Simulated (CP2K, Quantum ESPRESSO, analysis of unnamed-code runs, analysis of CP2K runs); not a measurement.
# SiO2 (P3_121):O_i (8-fold void), a ladder of methods on one cell (CP2K), part 2 of 2

We place the charge-transition levels of O_i (8-fold void) in SiO2 (P3_121) with atom-centred orbitals, then repeat the energies at other levels of method to see what holds. Model: a cell of 72 host atoms with 1 O put in.

CP2K 2026.2; CP2K Gaussian and plane waves DFT, PBEsol, SR-DZVP basis, GTH potentials; charged supercells in a uniform background, point-charge correction with alignment at far sites; the defect is named by its starting site, which the atom put in leaves on relaxing, at some charges or all; energies and band edges count from a defect-free reference that was run again at each level.

So far. Step 2 (Band edges): The gap at this level is 6.62 eV. The plane-wave run of the sampling test gives 5.89 eV with the same functional, on its own k-points and positions; whether basis, potentials, k-points or positions make the difference was not traced.

## (3) Relaxing each charge state (continued)

Level of this step: CP2K Gaussian and plane waves DFT, PBEsol, SR-DZVP basis, GTH potentials; relaxation of all atoms of a defect supercell (CP2K).

The steps of the relaxation:

```tsv
step	energy less that of the first step (eV)
0	0.0000
1	-0.5087
2	-0.6049
3	-0.6339
4	-0.6509
5	-0.6610
6	-0.6716
7	-0.6864
8	-0.7009
9	-0.7219
10	-0.7292
11	-0.7480
12	-0.7610
13	-0.7664
14	-0.7689
15	-0.7724
16	-0.7734
17	-0.7734
```

The atoms that moved most (Å, the mean shift of all atoms taken out):

```tsv
atom	dx	dy	dz	length
O73	0.266	0.137	-0.188	0.354
Si1	-0.234	-0.047	-0.008	0.239
O36	-0.192	-0.051	0.082	0.215
O13	0.207	0.008	0.007	0.208
O72	-0.085	0.036	-0.164	0.189
Si22	-0.135	0.017	0.071	0.154
O16	0.122	-0.067	-0.004	0.140
Si5	0.111	-0.055	0.047	0.133
```

Neighbours of O73 at the end:

```tsv
atom	distance (Å)
Si1	1.910
O13	2.137
O48	2.297
O25	2.320
O72	2.437
O9	2.539
O46	2.594
O52	2.778
Si58	2.805
```

Among the atoms that came to bonding distance: Si1–O73 1.91 Å (from 2.47).

Energies on the run's own zero. States near gap, by row:

```tsv
spin	k	band	energy (eV)	filled by count
up	0	192	1.482	1
up	0	193	1.522	1
up	0	194	1.552	1
up	0	195	1.594	1
up	0	196	1.72	1
up	0	197	8.234	0
up	0	198	9.406	0
up	0	199	9.482	0
up	0	200	9.58	0
down	0	190	1.514	1
down	0	191	1.544	1
down	0	192	1.573	1
down	0	193	1.67	1
down	0	194	1.861	1
down	0	195	3.346	0
down	0	196	3.517	0
down	0	197	8.243	0
down	0	198	9.422	0
```

The states that were run, at the zone centre alone, on 1 thread of Arm Neoverse V2, shared host:

```tsv
charge	moment (μB)	outcome	structures computed	largest displacement of a host atom from its site (Å)	lowest empty less highest filled level (eV)
−1	1	not converged	-	-	-
−2	0	converged	35	0.81	4.45
0	0	converged	36	0.62	4.51
+1	1	not converged	-	-	-
+1	3	not converged	-	-	-
0	2	converged	18	0.23	1.49
```

Against the host's sites the lattice moves most at charge −2 (0.81 Å); the smallest move among the states is 0.23 Å.

At charge −2 and 0 the atom put in ends up to 1.56 Å from where it was put, so the defect's name tells the start alone.

## (4) Corrections and levels

A charged cell interacts with its images and the background. The point-charge term, screened by the static dielectric constant, takes that out, and the potential far from the defect is aligned with the host's. Chemical potentials: O (O2 molecule) and Si (diamond), run alike.

By state, in eV; the first energy still holds the atoms taken out or put in:

```tsv
charge	moment (μB)	energy over the host, electrons at the valence top	point-charge term	potential shift at far sites	its spread	correction
−2	0	-426.308	1.794	0.263	0.263	1.268
0	0	-430.952	0.000	-	-	0.000
0	2	-429.787	0.000	-	-	0.000
```

Potentials at atomic sites for charge −2, some of the atoms; distances and the model charge refer to the site on which the defect was built:

```tsv
atom	distance from that site (Å)	potential less the host's (eV)	point-charge model (eV)
Si1	2.167	1.321	1.119
O49	2.713	0.154	0.580
O70	3.435	0.866	0.152
O50	3.955	-0.018	0.211
O10	4.572	-0.002	-0.136
Si3	5.123	-0.161	-0.235
O51	5.217	-0.203	-0.271
Si55	5.414	-0.202	-0.359
Si56	5.726	-0.110	-0.338
O30	6.115	0.127	-0.427
Si20	7.333	-0.282	-0.512
```

Over the charge states the far sites scatter by a standard deviation of up to 0.26 eV about the model, a measure of how poorly the alignment is known.

Limit set by the element alone; other compounds of these elements are not counted. Chemical potentials from the elements' reference states: O 0.00 eV, Si -8.13 eV. Formation energies (O-rich), with the Fermi level at the valence top and at the conduction bottom (gap 6.62 eV):

```tsv
charge	at valence top (eV)	at conduction bottom (eV)	correction included (eV)
0	1.99	1.99	0.00
−2	7.90	-5.34	1.27
```

Fermi level (eV), lowest formation energy (eV) and a bar from the least value:
```
     0.00       1.99 ##############################
     0.60       1.99 ##############################
     1.20       1.99 ##############################
     1.80       1.99 ##############################
     2.41       1.99 ##############################
     3.01       1.89 ##############################
     3.62       0.67 #########################
     4.22      -0.53 ####################
     4.82      -1.73 ###############
     5.42      -2.94 ##########
     6.02      -4.14 #####
     6.62      -5.34
```

Limit set by the element alone; other compounds of these elements are not counted. Chemical potentials from the elements' reference states: Si 0.00 eV, O -4.07 eV. Formation energies (Si-rich), with the Fermi level at the valence top and at the conduction bottom (gap 6.62 eV):

```tsv
charge	at valence top (eV)	at conduction bottom (eV)	correction included (eV)
0	6.06	6.06	0.00
−2	11.97	-1.28	1.27
```

| Fermi level (eV) | lowest formation energy (eV) |
| --- | --- |
| 0.00 | 6.06 |
| 0.60 | 6.06 |
| 1.20 | 6.06 |
| 1.80 | 6.06 |
| 2.41 | 6.06 |
| 3.01 | 5.95 |
| 3.62 | 4.74 |
| 4.22 | 3.53 |
| 4.82 | 2.33 |
| 5.42 | 1.13 |
| 6.02 | -0.08 |
| 6.62 | -1.28 |

So at this level: (0/−2) at 2.96 eV (2.32 without the correction), in a gap of 6.62 eV. Charge −1 was not obtained, so a level that spans it is only the mean of those that it hides. At the zone centre alone a defect band is sampled at one point, which in cells of this size can move these levels by tenths of an eV or more.

## (5) CP2K, HSE06, UZH-DZVP, ADMM, Γ

PBEsol makes the gap too small and spreads bound carriers. HSE06 mixes in exact exchange, which the auxiliary density matrix method (ADMM) makes affordable here, with the basis and potentials made for hybrids (UZH-DZVP); a short PBE run supplies the starting orbitals and screens the integrals. The structures are kept, so only the electrons respond.

Contents of defect.inp:

```
&GLOBAL
  PROJECT defect
  RUN_TYPE ENERGY
  PRINT_LEVEL LOW
&END GLOBAL
&FORCE_EVAL
  METHOD QS
  &DFT
    BASIS_SET_FILE_NAME BASIS_MOLOPT_UZH
    BASIS_SET_FILE_NAME BASIS_ADMM_UZH
    POTENTIAL_FILE_NAME POTENTIAL_UZH
    CHARGE -2
    &AUXILIARY_DENSITY_MATRIX_METHOD
      ADMM_TYPE ADMM2
      EXCH_CORRECTION_FUNC PBEX
    &END AUXILIARY_DENSITY_MATRIX_METHOD
    WFN_RESTART_FILE_NAME start-RESTART.wfn
    &MGRID
      CUTOFF 500
      REL_CUTOFF 45
      NGRIDS 5
    &END MGRID
    &QS
      METHOD GPW
      MIN_PAIR_LIST_RADIUS -1
      EPS_DEFAULT 1.0E-10
    &END QS
    &SCF
      SCF_GUESS RESTART
      EPS_SCF 1.0E-6
      MAX_SCF 16
      &OT ON
        MINIMIZER DIIS
        PRECONDITIONER FULL_SINGLE_INVERSE
        ENERGY_GAP 0.001
      &END OT
      &OUTER_SCF ON
        EPS_SCF 1.0E-6
        MAX_SCF 12
      &END OUTER_SCF
    &END SCF
    &XC
      &XC_FUNCTIONAL
        &HYB_GGA_XC_HSE06
        &END HYB_GGA_XC_HSE06
      &END XC_FUNCTIONAL
      &HF
        FRACTION 0.25
        &SCREENING
          EPS_SCHWARZ 1.0E-6
          SCREEN_ON_INITIAL_P T
        &END SCREENING
        &MEMORY
          MAX_MEMORY 1265
        &END MEMORY
        &INTERACTION_POTENTIAL
          POTENTIAL_TYPE SHORTRANGE
          OMEGA 0.11
        &END INTERACTION_POTENTIAL
      &END HF
    &END XC
    &PRINT
      &MULLIKEN ON
        &EACH
          QS_SCF 0
          GEO_OPT 0
          CELL_OPT 0
          MD 0
        &END EACH
        ADD_LAST NUMERIC
      &END MULLIKEN
      &MO_CUBES ON
        NHOMO 8
        NLUMO 5
        WRITE_CUBE F
        &EACH
          QS_SCF 0
          GEO_OPT 0
          CELL_OPT 0
          MD 0
        &END EACH
        ADD_LAST NUMERIC
      &END MO_CUBES
      &E_DENSITY_CUBE ON
        STRIDE 2 2 2
        &EACH
          QS_SCF 0
          GEO_OPT 0
          CELL_OPT 0
          MD 0
        &END EACH
        ADD_LAST NUMERIC
      &END E_DENSITY_CUBE
      &V_HARTREE_CUBE ON
        STRIDE 2 2 2
        &EACH
          QS_SCF 0
          GEO_OPT 0
          CELL_OPT 0
          MD 0
        &END EACH
        ADD_LAST NUMERIC
      &END V_HARTREE_CUBE
    &END PRINT
  &END DFT
  &SUBSYS
    &CELL
      A 9.8299324000 0.0000000000 0.0000000000
      B 0.0000000000 8.5129712000 0.0000000000
      C 0.0000000000 0.0000000000 10.8626022000
      PERIODIC XYZ
    &END CELL
    &COORD
      Si  1.0131980000 2.1562170000 -0.0699620000
      Si  3.7738010000 6.5341860000 0.0009960000
[... 10 atom lines left out ...]
      O   1.4068620000 1.2022280000 1.3072610000
[... 27 atom lines left out ...]
      Si  7.2211990000 0.0923490000 1.7438050000
[... 6 atom lines left out ...]
      O   8.6652000000 3.1976610000 2.5138060000
[... 3 atom lines left out ...]
      O   8.1825210000 0.6142360000 2.9650360000
[... 20 atom lines left out ...]
      O   9.2238700000 1.6187580000 0.0083130000
    &END COORD
    &KIND Si
      BASIS_SET DZVP-MOLOPT-PBE0-GTH-q4
      POTENTIAL GTH-PBE0-q4
      BASIS_SET AUX_FIT admm-dz-q4
    &END KIND
    &KIND O
      BASIS_SET DZVP-MOLOPT-PBE0-GTH-q6
      POTENTIAL GTH-PBE0-q6
      BASIS_SET AUX_FIT admm-dz-q6
    &END KIND
    &PRINT
      &ATOMIC_COORDINATES ON
      &END ATOMIC_COORDINATES
      &CELL ON
      &END CELL
    &END PRINT
  &END SUBSYS
  &PRINT
    &FORCES ON
    &END FORCES
  &END PRINT
&END FORCE_EVAL
```

Contents of start.inp:

```
&GLOBAL
  PROJECT start
  RUN_TYPE ENERGY
  PRINT_LEVEL LOW
&END GLOBAL
&FORCE_EVAL
  METHOD QS
  &DFT
    BASIS_SET_FILE_NAME BASIS_MOLOPT_UZH
    BASIS_SET_FILE_NAME BASIS_ADMM_UZH
    POTENTIAL_FILE_NAME POTENTIAL_UZH
    CHARGE -2
    &MGRID
      CUTOFF 500
      REL_CUTOFF 45
      NGRIDS 5
    &END MGRID
    &QS
      METHOD GPW
      EPS_DEFAULT 1.0E-10
    &END QS
    &SCF
      SCF_GUESS ATOMIC
      EPS_SCF 1.0E-4
      MAX_SCF 16
      &OT ON
        MINIMIZER DIIS
        PRECONDITIONER FULL_ALL
        ENERGY_GAP 0.001
      &END OT
      &OUTER_SCF ON
        EPS_SCF 1.0E-4
        MAX_SCF 12
      &END OUTER_SCF
    &END SCF
    &XC
      &XC_FUNCTIONAL PBE
      &END XC_FUNCTIONAL
    &END XC
    &PRINT
      &MULLIKEN ON
        &EACH
          QS_SCF 0
          GEO_OPT 0
          CELL_OPT 0
          MD 0
        &END EACH
        ADD_LAST NUMERIC
      &END MULLIKEN
      &MO_CUBES ON
        NHOMO 8
        NLUMO 5
        WRITE_CUBE F
        &EACH
          QS_SCF 0
          GEO_OPT 0
          CELL_OPT 0
          MD 0
        &END EACH
        ADD_LAST NUMERIC
      &END MO_CUBES
    &END PRINT
  &END DFT
  &SUBSYS
    &CELL
      A 9.8299324000 0.0000000000 0.0000000000
      B 0.0000000000 8.5129712000 0.0000000000
      C 0.0000000000 0.0000000000 10.8626022000
      PERIODIC XYZ
    &END CELL
    &COORD
      Si  1.0131980000 2.1562170000 -0.0699620000
      Si  3.7738010000 6.5341860000 0.0009960000
[... 10 atom lines left out ...]
      O   1.4068620000 1.2022280000 1.3072610000
[... 27 atom lines left out ...]
      Si  7.2211990000 0.0923490000 1.7438050000
[... 6 atom lines left out ...]
      O   8.6652000000 3.1976610000 2.5138060000
[... 3 atom lines left out ...]
      O   8.1825210000 0.6142360000 2.9650360000
[... 20 atom lines left out ...]
      O   9.2238700000 1.6187580000 0.0083130000
    &END COORD
    &KIND Si
      BASIS_SET DZVP-MOLOPT-PBE0-GTH-q4
      POTENTIAL GTH-PBE0-q4
    &END KIND
    &KIND O
      BASIS_SET DZVP-MOLOPT-PBE0-GTH-q6
      POTENTIAL GTH-PBE0-q6
    &END KIND
    &PRINT
      &ATOMIC_COORDINATES ON
      &END ATOMIC_COORDINATES
      &CELL ON
      &END CELL
    &END PRINT
  &END SUBSYS
  &PRINT
    &FORCES ON
    &END FORCES
  &END PRINT
&END FORCE_EVAL
```

On the command line:

```sh
OMP_NUM_THREADS=1 cp2k.psmp -i start.inp -o start.out
OMP_NUM_THREADS=1 cp2k.psmp -i defect.inp -o defect.out
```

Numbers of over 12 decimals in the logs are rounded to 6 here.

Log:

```text
CP2K| version string:                                       CP2K version 2026.2
 CP2K| Input file name                                                defect.inp

[...]
GLOBAL| Basis set file name                                    BASIS_MOLOPT_UZH
 GLOBAL| Potential file name                                       POTENTIAL_UZH
[...]
GLOBAL| Project name                                                     defect
 GLOBAL| Run type                                                         ENERGY
[...]
GLOBAL| Total number of message passing processes                             1
 GLOBAL| Number of threads for this process                                    1
[...]
CELL| Volume [angstrom^3]:                                           909.003532
 CELL| Vector a [angstrom]:       9.830     0.000     0.000   |a| =     9.829932
 CELL| Vector b [angstrom]:       0.000     8.513     0.000   |b| =     8.512971
 CELL| Vector c [angstrom]:       0.000     0.000    10.863   |c| =    10.862602
 CELL| Angle (b,c), alpha [degree]:                                    90.000000
 CELL| Angle (a,c), beta  [degree]:                                    90.000000
 CELL| Angle (a,b), gamma [degree]:                                    90.000000
 CELL| Numerically orthorhombic:                                             YES
 CELL| Periodicity                                                           XYZ

[...]
TOTAL NUMBERS AND MAXIMUM NUMBERS

  Total number of            - Atomic kinds:                                   2
                             - Atoms:                                         73
                             - Shell sets:                                    73
[...]
Hartree-Fock Exchange energy:                               -37.779262

  Total energy:                                              -883.063961

  outer SCF iter =    1 RMS gradient =   0.73E-06 energy =       -883.0639607460
  outer SCF loop converged in   1 iterations or    9 steps

 The electron density is written in Cube    file format to the file:

 defect-ELECTRON_DENSITY-1_0.cube

 !-----------------------------------------------------------------------------!
                     Mulliken Population Analysis

 #  Atom  Element  Kind  Atomic population                           Net charge
       1     Si       1          2.696097                              1.303903
       2     Si       1          2.701921                              1.298079
       3     Si       1          2.708207                              1.291793
[...]
72     O        2          6.661145                             -0.661145
      73     O        2          6.760641                             -0.760641
 # Total charge                            392.000000                 -2.000000

 !-----------------------------------------------------------------------------!

  Eigenvalues of the occupied subspace spin            1
 ---------------------------------------------
      -0.76869755     -0.75406640     -0.75267940     -0.75059167
      -0.74976382     -0.74952753     -0.74416946     -0.74176162
      -0.73455524     -0.73429771     -0.73059842     -0.72853959
[...]
0.04726229      0.05523149      0.08037051      0.09775527
 Fermi Energy [eV] :    2.660056

  Using OT eigensolver for additional unoccupied orbitals spin            1
  Lowest Eigenvalues of the unoccupied subspace spin            1
 -----------------------------------------------------
 OT| Eigensolver reached convergence in 109 iterations
       0.30799156      0.36835726      0.37205025      0.37677166
       0.37780696

 HOMO - LUMO gap [eV] :    5.720820

 ENERGY| Total FORCE_EVAL ( QS ) energy [hartree]           -883.063961
```

By state, in eV; the first energy still holds the atoms taken out or put in:

```tsv
charge	moment (μB)	energy over the host, electrons at the valence top	point-charge term	potential shift at far sites	its spread	correction
−2	0	-424.836	1.794	0.257	0.271	1.279
0	0	-431.602	0.000	-	-	0.000
0	2	-430.426	0.000	-	-	0.000
```

Against the first level the gap goes from 6.62 to 7.93 eV, and the level that moves most, (0/−2), from 2.96 to 4.02 eV; counted from the conduction bottom it moves by 0.24 eV, so it follows the conduction band more closely, by this count alone (no common zero is set between the two levels of method).

## (6) Side by side

Gap and levels in eV, each above its own valence top:

```tsv
level of method	gap	(0/−2)	runs
CP2K, PBEsol, SR-DZVP, Γ	6.62	2.96	relaxations
CP2K, HSE06, UZH-DZVP, ADMM, Γ	7.93	4.02	single points
```

Formation energies in eV with the Fermi level at the valence top and the elements as references, each run at its own level:

```tsv
level of method	0	−2
CP2K, PBEsol, SR-DZVP, Γ	1.99	7.90
CP2K, HSE06, UZH-DZVP, ADMM, Γ	2.25	10.30
```

## (7) Summary of results

* gap of the host (CP2K, PBEsol): 6.62 eV
* gap with HSE06: 7.93 eV
* level (0/minus 2), CP2K, PBEsol, SR-DZVP, Γ: 2.96 eV above the valence top
* level (0/minus 2), CP2K, HSE06, UZH-DZVP, ADMM, Γ: 4.02 eV above the valence top

At the level trusted most (CP2K, HSE06, UZH-DZVP, ADMM, Γ) the charge changes at 4.02 eV (0/−2) above the valence top, in a gap of 7.93 eV. Charge −1 was not obtained at that level, so a level that spans it is only the mean of the two that it hides, and no sign that this charge is unstable. HSE06, with its own basis and potentials, opens the gap by 1.31 eV, and the levels move by 1.07 eV against the valence top; a relaxation under the hybrid, not done here, would move them further. CP2K warns that the screened exchange reaches further than half the cell and that total energies may suffer; neither this nor the small auxiliary basis was tested against a larger cell or plane waves, so the hybrid's gap and levels are rough. Not obtained: charge −1 with moment 1 μB (not converged), charge +1 with moment 1 μB (not converged) and charge +1 with moment 3 μB (not converged). The formation energy turns negative for some Fermi levels (O-rich), which would push the Fermi level away from there. The formation energy turns negative for some Fermi levels (Si-rich), which would push the Fermi level away from there. Only the charges −2 and 0 were placed; others may be stable too. With its standard share of exact exchange, a screened hybrid still makes the gap of so wide-gap an insulator too small, which bears on the distance of the levels from both edges. Keep in mind: sampling at the zone centre alone can move energies of charged and open-shell states by tenths of an eV or more in cells of this size; the images are only 8.5 Å apart; where a gas molecule sets a chemical potential or the host's formation energy, its binding is uncorrected.

[Logs are printed without paths, hosts, clocks, repeated set-up lines and the standing remarks that a program may print on its own settings, such as how far it seeks lower states.]

[Hosts, paths, dates, database ids (printed as entryN), source tags and the programs' standing remarks are cut or masked in the printed files.]

[For some hosts the program warned that the k-mesh of the response run may be too coarse for force constants and the static dielectric constant; such warnings are not shown here.]

[Charge tables in the logs are Mulliken or Hirshfeld populations, whose sizes and signs can differ; where basis functions stand at a vacancy, SIESTA counts their charge against the missing atom's valence.]

[In relaxation paths of CP2K, step 0 can be the structure after the first move, since the trajectory file begins there, and the last row can be the final structure solved once more.]

[This study's Quantum ESPRESSO runs used version 7.5.]
